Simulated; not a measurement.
# V_F in CaF2 (Fm-3m), charge 0, part 2 of 2

Aim: the structure, spin and electronic states of V_F in CaF2 (Fm-3m) with charge 0. The model is a cell of 192 host atoms with 1 F taken out.

Plane-wave PAW DFT, PBEsol; relaxation and single points of a defect supercell.

So far. Step 3 (Single point): The largest moments in the atoms' spheres: Ca79 0.03, Ca81 0.03, Ca126 0.03, Ca90 0.03, F65 0.01, F20 0.01 μB. Step 4 (Single point): Under PBEsol at one point at (¼, ¼, ¼) the largest force component on this structure is 0.01 eV/Å.

### 4. Single point (continued)

Level of this step: plane-wave PAW DFT, PBEsol; single point of a supercell; PAW set soft_1.

States next to the filling edge at the first k-point, on the run's own zero (eigenstates.tsv). The participation number counts the atoms that a state is spread over, of 191; bands count from 0.

```
spin  band  energy (eV)  occupation  participation  largest share on  share
down   758        3.289        1.00           99.8              F137   0.01
down   759        3.289        1.00          101.7               F42   0.02
down   760        3.289        1.00          101.0               F24   0.01
down   761        3.370        1.00          126.5              F145   0.01
down   762        3.370        1.00          126.7               F94   0.01
down   763        3.370        1.00          126.7              F139   0.01
down   764       10.338        0.00           18.8              Ca81   0.10
down   765       10.939        0.00          112.3              Ca79   0.03
down   766       11.508        0.00          135.7              Ca81   0.02
down   767       11.516        0.00          124.6              Ca79   0.03
down   768       11.516        0.00          124.7              Ca79   0.03
  up   759        3.289        1.00          101.7               F42   0.02
  up   760        3.289        1.00          100.8               F24   0.01
  up   761        3.370        1.00          126.0              F145   0.01
  up   762        3.370        1.00          126.3               F94   0.01
  up   763        3.370        1.00          126.2              F139   0.01
  up   764        9.116        1.00           10.1              Ca79   0.14
  up   765       10.833        0.00          179.3              Ca79   0.01
  up   766       11.399        0.00           34.5              Ca81   0.08
  up   767       11.411        0.00           28.7              Ca79   0.10
  up   768       11.412        0.00           28.8              Ca79   0.10
  up   769       11.525        0.00          181.9              F142   0.01
```

Under PBEsol at one point at (¼, ¼, ¼), the highest filled state is spin up, spread over 10 of 191 atoms, and the lowest empty one, 1.22 eV above it, is spin down, spread over 19 of 191 atoms.

The largest moments in the atoms' spheres: Ca79 0.03, Ca81 0.03, Ca126 0.03, Ca90 0.03, F68 0.01, F65 0.01 μB.

Isotropic hyperfine couplings from the contact spin densities (Fermi contact term with core polarisation, no dipolar part), the largest:

```
 atom  isotope  distance from the centre (Å)  contact spin density (e/Å³)  A (MHz)
  F65      19F                          2.68                        0.302    188.6
  F20      19F                          2.69                        0.302    188.6
  F68      19F                          2.68                        0.302    188.5
  F77      19F                          2.68                        0.302    188.5
  F29      19F                          2.69                        0.302    188.5
  F32      19F                          2.69                        0.302    188.4
 Ca81     43Ca                          2.38                         1.01    -45.0
Ca126     43Ca                          2.38                         1.01    -45.0
 Ca79     43Ca                          2.38                         1.01    -44.9
 Ca90     43Ca                          2.38                         1.01    -44.9
```

### 5. Single point

Defect states can disperse in a cell of this size, so the energy is taken again at a 2×2×2 shifted mesh, on the relaxed structure.

The sampling is now a 2×2×2 shifted mesh.

The input, q0_M1.mesh/input.yaml:

```yaml
crystal:
  checkpoint: "../q0_M1.relax.run"
  host: checkpoint
basis:
  ecutwfc: 420
  xc_grid: 2
hamiltonian:
  xc: pbesol
  pseudopotentials: { kind: paw, paw: { folder: soft_1 }, xc_functional: pbe }
kpoints:
  mp_grid: { grid: [2, 2, 2], shift: [0.5, 0.5, 0.5] }
magnetization:
  spin_polarized: true
  initial_magnetization: 1
  spin_locking: { lock_magnetization: hard }
scf:
  occupations: { method: fixed }
  max_iter: 80
output:
  forces: true
  charged_corrections:
    epsilon: 2.32
    static_epsilon: 8.08
    defect_position: [0.3125, 0.5625, 0.5625]
  eigenvalues: true
checkpoint:
  read: "../q0_M1.relax.run"
  write: "../q0_M1.mesh.run"
  compress: false
  write_wavefunctions: false
  write_every: 100000
```

Launch:

```bash
> dft run input.yaml --threads 32 --pin off --max-ram 84787MiB --backend cuda --events-out ev --progress --plain --runs-dir out --max-vram 78GiB
```

Numbers of over 12 decimals in the logs are rounded to 6 here.

The log of the run:

```text
[...]
GPU FFT provider: cuFFT
GPU libraries: cuBLAS 13.8.1, cuFFT 12.4.0, cuSOLVER 12.3.2
[...]
Crystal: 191 atoms, lattice volume = 2547.948 Å³
Basis set: ecut = 420 eV, 49805 PW (Γ), exchange–correlation on 216×216×216 points (8 copies of the dense FFT grid, shifted against one another)
Bands: 956, of which v1, the nominal top of the filled ones, is band 765 counted from 1 (764 counted from 0)
Symmetry: 1 space group operations
[...]
k-points: 4 of 8 (time reversal used)
[...]
GPU buffer pool allocated for 1259712 grid points (all kernels)
[...]
SCF iter   6: F=-216853.158881 eV  HF=-216853.158881 eV  |Δ(HF+E_count)|=   1.26e-8  Δρ=2.51e-7 (↑2.51e-7 ↓2.08e-7)  dr2=4.83e-9  dr2_m=3.36e-11  M=1.000 μB ∫|m|=1.012 μB  Hψ=16376
SCF 1 converged in 6 iterations: F = -216853.158881 eV  dr2 = 4.83e-9
[...]
SCF converged after 6 iterations
[...]
Magnetization: 1.0000 μB (765.0000 up, 764.0000 down)
Absolute magnetization: 1.0153 μB (∫|ρ↑−ρ↓|, with the PAW one-centre terms)
[...]
Per-site moments (μB) at R_I (Å): [(1.90573005416764e-6, 0.967466), (1.85856374954264e-5, 0.966284), (3.912345272859678e-6, 0.967518), [... 6 left out ...]
Free energy (F): -216853.158881 eV
[...]
Internal energy: -216853.158881 eV  (E = F + TS)
E sigma→0 (E₀):  -216853.158881 eV
Fermi energy:    9.126655 (↑ 9.126655, ↓ 3.370293) eV
[...]
--- Forces (eV/Å), atoms counted from 1 ---
  atom   1  Ca     0.00029069    -0.00026828     0.00006605
  atom   2  F     -0.00005584    -0.00021065    -0.00017687
  [... 4 atoms left out ...]
  [... 185 more lines of this table ...]
  max |Σ_I F_I| component: 2.30e-6 eV/Å
--- Band table (eV; the first three rows and the last of 8) ---
[...]
```

The job ended after 13 s (1 × NVIDIA GB200 with 32 threads of Arm Neoverse V2, shared host; peak memory 3 GiB).

Under PBEsol at a 2×2×2 shifted mesh the largest force component on this structure is 0.01 eV/Å. Filled and empty levels lie 1.22 eV apart.

The largest moments in the atoms' spheres: Ca79 0.03, Ca81 0.03, Ca126 0.03, Ca90 0.03, F65 0.01, F20 0.01 μB.

### 6. What came out

```json
{
  "charge": "0",
  "total moment": "1.00 μB, locked in the input",
  "energy gained in the first finished relaxation of this state as set up": "1.00 eV, from the randomly displaced start",
  "largest displacement from the ideal sites": "0.03 Å",
  "atoms nearest to the centre": "Ca 2.38, Ca 2.38, Ca 2.38, Ca 2.38, F 2.68, F 2.68, F 2.68, F 2.69, F 2.69, F 2.69 Å",
  "largest moment in an atom's sphere": "0.03 μB on Ca79, 2.4 Å from the centre; 3 others come within a tenth of that",
  "highest filled state at the first k-point": "spin up, spread over 10 of 191 atoms",
  "lowest empty state at the first k-point": "1.22 eV above it, spin down, spread over 19 of 191 atoms",
  "largest contact hyperfine coupling": "189 MHz (19F, F65)"
}
```

What this shows: At charge 0 the cell relaxes by 1.00 eV from its start (a figure that depends in part on that start) in its first finished relaxation; after the last one (PBEsol) atoms stand up to 0.03 Å from the ideal sites; at the first k-point the highest filled state is spread over 10 of 191 atoms and the lowest empty one lies 1.22 eV above it. place-levels (PBEsol) holds charge 0 at 1 μB, and puts (+1/0) at 6.03 eV above the valence top, with a gap of 7.25 eV. The energy fell by 0.996 eV from the randomly displaced start; against the sites as typed, Ca90 ends farthest off, by 0.03 Å, once the mean shift is taken out. What this leaves open: PBEsol makes the gap too small and tends to spread out bound carriers.

[Logs are printed without paths, hosts, clocks, repeated set-up lines and the standing remarks that a program may print on its own settings, such as how far it seeks lower states.]

[Hosts, paths, dates, database ids (printed as entryN), source tags and the programs' standing remarks are cut or masked in the printed files.]

[A defect's name tells the site on which it was built; relaxed atoms can leave that site.]

[For some hosts the program warned that the k-mesh of the response run may be too coarse for force constants and the static dielectric constant; such warnings are not shown here.]
